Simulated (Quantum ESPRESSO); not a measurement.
**CsCl (Pm-3m): potentials for phonons**

Wanted: the same phonon run on CsCl (Pm-3m) at several levels.

Main program and level: Quantum ESPRESSO 7.5; DFT LDA, scalar-relativistic, plane waves, PseudoDojo norm-conserving pseudopotentials.

### 1. The starting structure

Symmetry: Pm-3m, No. 221, cubic system. The conventional cell has a = 4.123 Å, b = 4.123 Å, c = 4.123 Å, α = 90.00°, β = 90.00°, γ = 90.00°. Cs has 8 Cl at 3.57 Å nearest. Nearest to Cl lie 8 Cs at 3.57 Å. Farther neighbours and most contacts between anions are not listed.

Structure file:

```cif
data_structure
_symmetry_space_group_name_H-M 'P 1'
_symmetry_Int_Tables_number 1
_cell_length_a 4.1230
_cell_length_b 4.1230
_cell_length_c 4.1230
_cell_angle_alpha 90.000
_cell_angle_beta 90.000
_cell_angle_gamma 90.000
_cell_volume 70.09
loop_
_atom_site_label
_atom_site_type_symbol
_atom_site_fract_x
_atom_site_fract_y
_atom_site_fract_z
_atom_site_occupancy
Cs1 Cs 0.00000 0.00000 0.00000 1
Cl2 Cl 0.50000 0.50000 0.50000 1
```

### 2. A probe with smearing

Before anything dear is run, a loose run with smearing shows whether this is a metal and how far the cell is from rest.

probe.in

```
&CONTROL
  calculation = 'scf'
  prefix      = 'x'
  outdir      = './tmp'
  pseudo_dir  = './pseudo'
  tprnfor     = .true.
  tstress     = .true.
  verbosity   = 'high'
/
&SYSTEM
  ibrav       = 1
  celldm(1)   = 7.79134081
  nat         = 2
  ntyp        = 2
  ecutwfc     = 48.0
  occupations = 'smearing'
  smearing    = 'gaussian'
  degauss     = 0.01
/
&ELECTRONS
  conv_thr         = 1.0d-07
  mixing_beta      = 0.7
  electron_maxstep = 100
/
ATOMIC_SPECIES
 Cs    132.9055  Cs.upf
 Cl     35.4500  Cl.upf
ATOMIC_POSITIONS crystal
 Cs     0.000000000   0.000000000   0.000000000
 Cl     0.500000000   0.500000000   0.500000000
K_POINTS automatic
 4 4 4 0 0 0
```

Command:

```sh
> OMP_NUM_THREADS=1 mpirun -n 4 pw.x -nk 4 -in probe.in > probe.out
```

The program printed:

```text
[banners, grids, parts of the stress and lines that vanish by symmetry left out]
Program PWSCF v.7.5
     bravais-lattice index     =            1
     lattice parameter (alat)  =       7.7913  a.u.
[...]
kinetic-energy cutoff     =      48.0000  Ry
     charge density cutoff     =     192.0000  Ry
     scf convergence threshold =      1.0E-07
[...]
Exchange-correlation= SLA  PW   NOGX NOGC
                           (   1   4   0   0   0   0   0)
[...]
48 Sym. Ops., with inversion, found
[...]
(     0          1          0      )
                  (     0          0          1      )
[...]
(  0.0000000  1.0000000  0.0000000 )
                  (  0.0000000  0.0000000  1.0000000 )
[...]
(     0         -1          0      )
                  (     0          0          1      )
[...]
(     0          0          1      )
                  (     1          0          0      )
[...]
( -1.0000000  0.0000000  0.0000000 )
                  (  0.0000000  1.0000000  0.0000000 )
[...]
number of k points=    10  Gaussian smearing, width (Ry)=  0.0100
[...]
c_bands:  1 eigenvalues not converged
[...]
End of self-consistent calculation
[...]
the Fermi energy is     6.1919 ev
!    total energy              =     -79.96928892 Ry
[...]
convergence has been achieved in   6 iterations
[...]
atom    1 type  1   force =     0.00000000    0.00000000    0.00000000
     atom    2 type  2   force =     0.00000000    0.00000000    0.00000000
[...]
Total force =     0.000000     Total SCF correction =     0.000000
[...]
total   stress  (Ry/bohr**3)                   (kbar)     P=      -22.16
[...]
XML data file, charge density, pseudopotentials, collected wavefunctions

   JOB DONE.
```

Run time: 2 s. Hardware: 4 MPI ranks of Arm Neoverse V2, shared host.

Read from the output:

- volume per atom: 35.04 Å³
- pressure: -2.216 GPa
- gap on the k-mesh: 4.844 eV

A gap of 4.8 eV opens on this mesh, so the crystal is taken as an insulator; the start stands at -2.2 GPa.

### 3. Relaxing the cell and atoms

The harmonic expansion starts where the forces on the atoms vanish, and stress shifts the frequencies, so cell and atoms are relaxed with tight thresholds.

relax.in

```
&CONTROL
  calculation   = 'vc-relax'
  prefix        = 'x'
  outdir        = './tmp'
  pseudo_dir    = './pseudo'
  tprnfor       = .true.
  tstress       = .true.
  forc_conv_thr = 2.0d-05
  etot_conv_thr = 1.0d-07
  nstep         = 40
/
&SYSTEM
  ibrav       = 1
  celldm(1)   = 7.79134081
  nat         = 2
  ntyp        = 2
  ecutwfc     = 48.0
  occupations = 'fixed'
  nbnd        = 10
/
&ELECTRONS
  conv_thr         = 1.0d-11
  mixing_beta      = 0.7
  electron_maxstep = 100
/
&IONS
/
&CELL
  press_conv_thr = 0.2
/
ATOMIC_SPECIES
 Cs    132.9055  Cs.upf
 Cl     35.4500  Cl.upf
ATOMIC_POSITIONS crystal
 Cs     0.000000000   0.000000000   0.000000000
 Cl     0.500000000   0.500000000   0.500000000
K_POINTS automatic
 6 6 6 0 0 0
```

Command:

```sh
> OMP_NUM_THREADS=1 mpirun -n 4 pw.x -nk 4 -in relax.in > relax.out
```

The program printed:

```text
[banners, grids, parts of the stress and lines that vanish by symmetry left out]
[banner, memory and clock lines left out]
Program PWSCF v.7.5

[...]
kinetic-energy cutoff     =      48.0000  Ry
     charge density cutoff     =     192.0000  Ry
     scf convergence threshold =      1.0E-11
[...]
energy convergence thresh.=      1.0E-07
     force convergence thresh. =      2.0E-05
     press convergence thresh. =      2.0E-01
     Exchange-correlation= SLA  PW   NOGX NOGC
                           (   1   4   0   0   0   0   0)
[...]
48 Sym. Ops., with inversion, found
[...]
number of k points=    20
[...]
c_bands:  1 eigenvalues not converged
     c_bands:  1 eigenvalues not converged
[...]
End of self-consistent calculation
[...]
highest occupied, lowest unoccupied level (ev):     2.7673    7.6123
!    total energy              =     -79.96933644 Ry
[...]
convergence has been achieved in   9 iterations
[...]
atom    1 type  1   force =     0.00000000    0.00000000    0.00000000
     atom    2 type  2   force =     0.00000000    0.00000000    0.00000000
     Total force =     0.000000     Total SCF correction =     0.000000
[...]
total   stress  (Ry/bohr**3)                   (kbar)     P=      -22.15
[...]
number of bfgs steps    =   0
[...]
CELL_PARAMETERS (alat=  7.79134081)
[...]
ATOMIC_POSITIONS (crystal)
Cs               0.0000000000        0.0000000000        0.0000000000
Cl               0.5000000000        0.5000000000        0.5000000000
[...]
New effective cutoffs (rho, wfc):  192.65   48.36
[...]
End of self-consistent calculation
[...]
highest occupied, lowest unoccupied level (ev):     2.8663    7.7634
!    total energy              =     -79.97010989 Ry
[...]
convergence has been achieved in   7 iterations
[...]
atom    1 type  1   force =     0.00000000    0.00000000    0.00000000
     atom    2 type  2   force =     0.00000000    0.00000000    0.00000000
     Total force =     0.000000     Total SCF correction =     0.000000
[...]
total   stress  (Ry/bohr**3)                   (kbar)     P=      -20.59
[...]
number of bfgs steps    =   1
[...]
WARNING: bfgs curvature condition failed, Theta= 0.867
[...]
CELL_PARAMETERS (alat=  7.79134081)
[...]
ATOMIC_POSITIONS (crystal)
Cs               0.0000000000        0.0000000000        0.0000000000
Cl               0.5000000000        0.5000000000        0.5000000000
[...]
New effective cutoffs (rho, wfc):  194.85   48.91
[...]
End of self-consistent calculation
[...]
highest occupied, lowest unoccupied level (ev):     3.0187    7.9959
!    total energy              =     -79.97114947 Ry
[...]
convergence has been achieved in   9 iterations
[...]
atom    1 type  1   force =     0.00000000    0.00000000    0.00000000
     atom    2 type  2   force =     0.00000000    0.00000000    0.00000000
     Total force =     0.000000     Total SCF correction =     0.000000
[...]
total   stress  (Ry/bohr**3)                   (kbar)     P=      -18.04
[...]
number of bfgs steps    =   2
[...]
CELL_PARAMETERS (alat=  7.79134081)
[...]
ATOMIC_POSITIONS (crystal)
[...]
New effective cutoffs (rho, wfc):  198.22   49.76
[...]
atom    2 type  2   force =     0.00000000    0.00000000    0.00000000
     Total force =     0.000000     Total SCF correction =     0.000000
[...]
total   stress  (Ry/bohr**3)                   (kbar)     P=       -5.74
[...]
number of bfgs steps    =   4
[...]
CELL_PARAMETERS (alat=  7.79134081)
[...]
ATOMIC_POSITIONS (crystal)
[...]
New effective cutoffs (rho, wfc):  207.20   52.01
[...]
highest occupied, lowest unoccupied level (ev):     3.9099    8.8946
!    total energy              =     -79.97376666 Ry
[...]
convergence has been achieved in   8 iterations
[...]
atom    1 type  1   force =     0.00000000    0.00000000    0.00000000
     atom    2 type  2   force =     0.00000000    0.00000000    0.00000000
     Total force =     0.000000     Total SCF correction =     0.000000
[...]
total   stress  (Ry/bohr**3)                   (kbar)     P=        0.87
[...]
number of bfgs steps    =   5
[...]
CELL_PARAMETERS (alat=  7.79134081)
[...]
ATOMIC_POSITIONS (crystal)
[...]
New effective cutoffs (rho, wfc):  206.71   51.89
[...]
highest occupied, lowest unoccupied level (ev):     3.8733    8.8643
!    total energy              =     -79.97377083 Ry
[...]
convergence has been achieved in   8 iterations
[...]
atom    1 type  1   force =     0.00000000    0.00000000    0.00000000
     atom    2 type  2   force =     0.00000000    0.00000000    0.00000000
     Total force =     0.000000     Total SCF correction =     0.000000
[...]
total   stress  (Ry/bohr**3)                   (kbar)     P=       -0.04
[...]
number of bfgs steps    =   6
[...]
CELL_PARAMETERS (alat=  7.79134081)
[...]
ATOMIC_POSITIONS (crystal)
[...]
New effective cutoffs (rho, wfc):  206.73   51.90
[...]
End of self-consistent calculation
[...]
highest occupied, lowest unoccupied level (ev):     3.8751    8.8657
!    total energy              =     -79.97377085 Ry
[...]
convergence has been achieved in   5 iterations
[...]
atom    1 type  1   force =     0.00000000    0.00000000    0.00000000
     atom    2 type  2   force =     0.00000000    0.00000000    0.00000000
     Total force =     0.000000     Total SCF correction =     0.000000
[...]
total   stress  (Ry/bohr**3)                   (kbar)     P=       -0.00
[...]
bfgs converged in   8 scf cycles and   7 bfgs steps
[...]
End of BFGS Geometry Optimization
     Final enthalpy           =     -79.9737708452 Ry
     File ./tmp/x.bfgs deleted, as requested
[...]
CELL_PARAMETERS (alat=  7.79134081)
[...]
ATOMIC_POSITIONS (crystal)
Cs               0.0000000000        0.0000000000        0.0000000000
Cl               0.5000000000        0.5000000000        0.5000000000
[...]
Final scf calculation at the relaxed structure.
[...]
kinetic-energy cutoff     =      48.0000  Ry
     charge density cutoff     =     192.0000  Ry
     scf convergence threshold =      1.0E-13
[...]
press convergence thresh. =      2.0E-01
     Exchange-correlation= SLA  PW   NOGX NOGC
                           (   1   4   0   0   0   0   0)
[...]
48 Sym. Ops., with inversion, found
[...]
number of k points=    20
[...]
c_bands:  2 eigenvalues not converged
     c_bands:  1 eigenvalues not converged
     c_bands:  1 eigenvalues not converged
[...]
End of self-consistent calculation
[...]
highest occupied, lowest unoccupied level (ev):     3.8753    8.8657
!    total energy              =     -79.97351307 Ry
[...]
convergence has been achieved in  12 iterations
[...]
atom    1 type  1   force =     0.00000000    0.00000000    0.00000000
     atom    2 type  2   force =     0.00000000    0.00000000    0.00000000
     Total force =     0.000000     Total SCF correction =     0.000000
[...]
total   stress  (Ry/bohr**3)                   (kbar)     P=       -0.55
[...]
XML data file, charge density, pseudopotentials, collected wavefunctions
```

The job ended after 18 s (4 MPI ranks).

Relaxation path:

| step | energy less that of the first step (eV) | largest force (eV/Å) | pressure (GPa) | volume (Å³) |
| --- | --- | --- | --- | --- |
| 1 | 0.0000 | 0.0000 | -2.21 | 70.09 |
| 2 | -0.0105 | 0.0000 | -2.06 | 69.30 |
| 3 | -0.0247 | 0.0000 | -1.80 | 68.13 |
| 4 | -0.0419 | 0.0000 | -1.37 | 66.39 |
| 5 | -0.0576 | 0.0000 | -0.57 | 63.85 |
| 6 | -0.0603 | 0.0000 | 0.09 | 62.13 |
| 7 | -0.0603 | 0.0000 | 0.00 | 62.35 |
| 8 | -0.0603 | 0.0000 | 0.00 | 62.34 |
| 9 | -0.0568 | 0.0000 | -0.06 | 62.34 |

| conventional cell, symmetrised | before | after | change |
| --- | --- | --- | --- |
| a (Å) | 4.123 | 3.965 | -3.8 % |
| b (Å) | 4.123 | 3.965 | -3.8 % |
| c (Å) | 4.123 | 3.965 | -3.8 % |
| volume (Å³/atom) | 35.04 | 31.17 | -11.1 % |

The relaxed structure:

```xyz
2
Lattice="3.9651 0.0000 0.0000 0.0000 3.9651 0.0000 0.0000 0.0000 3.9651" Properties=species:S:1:pos:R:3 pbc="T T T"
Cs    0.0000    0.0000    0.0000
Cl    1.9825    1.9825    1.9825
```

The last row of the table of steps is pw.x's closing run on a basis chosen anew for the final cell, so its energy can jump.

Read from the output:

| Quantity | Value |
| --- | --- |
| volume per atom | 31.17 Å³ |
| pressure | -0.05500 GPa |
| gap on the k-mesh | 4.990 eV |

The volume changes by -11.1 % from the cell with which this run began.

### 4. Ground state

Perturbation theory inherits every error of the wavefunctions, so the threshold is set near the limit of the arithmetic. With a gap, occupations are fixed, which also allows the response to an electric field.

scf.in

```
&CONTROL
  calculation = 'scf'
  prefix      = 'x'
  outdir      = './tmp'
  pseudo_dir  = './pseudo'
  tprnfor     = .true.
  tstress     = .true.
/
&SYSTEM
  ibrav       = 1
  celldm(1)   = 7.49290982
  nat         = 2
  ntyp        = 2
  ecutwfc     = 48.0
  occupations = 'fixed'
  nbnd        = 10
/
&ELECTRONS
  conv_thr         = 1.0d-12
  mixing_beta      = 0.7
  electron_maxstep = 100
/
ATOMIC_SPECIES
 Cs    132.9055  Cs.upf
 Cl     35.4500  Cl.upf
ATOMIC_POSITIONS crystal
 Cs     0.000000000   0.000000000   0.000000000
 Cl     0.500000000   0.500000000   0.500000000
K_POINTS automatic
 6 6 6 0 0 0
```

Command:

```sh
> OMP_NUM_THREADS=1 mpirun -n 4 pw.x -nk 4 -in scf.in > scf.out
```

The program printed:

```text
[banners, grids, parts of the stress and lines that vanish by symmetry left out]
[banner, memory and clock lines left out]
Program PWSCF v.7.5

[...]
kinetic-energy cutoff     =      48.0000  Ry
     charge density cutoff     =     192.0000  Ry
     scf convergence threshold =      1.0E-12
[...]
Exchange-correlation= SLA  PW   NOGX NOGC
                           (   1   4   0   0   0   0   0)
[...]
48 Sym. Ops., with inversion, found
[...]
number of k points=    20
[...]
End of self-consistent calculation
[...]
highest occupied, lowest unoccupied level (ev):     3.8753    8.8657
!    total energy              =     -79.97351307 Ry
[...]
convergence has been achieved in   9 iterations
[...]
atom    1 type  1   force =     0.00000000    0.00000000    0.00000000
     atom    2 type  2   force =     0.00000000    0.00000000    0.00000000
     Total force =     0.000000     Total SCF correction =     0.000000
[...]
total   stress  (Ry/bohr**3)                   (kbar)     P=       -0.55
[...]
XML data file, charge density, pseudopotentials, collected wavefunctions
```

It took 3 s on 4 MPI ranks.

The cell stands at -0.055 GPa, close enough for phonons.

(Continued in part 2 of 3.)

[Host names and launcher messages were left out of these logs when they were recorded.]

[Logs are printed without paths, hosts, clocks, repeated set-up lines and the standing remarks that a program may print on its own settings, such as how far it seeks lower states.]

[Hosts, paths, dates, database ids (printed as entryN), source tags and the programs' standing remarks are cut or masked in the printed files.]
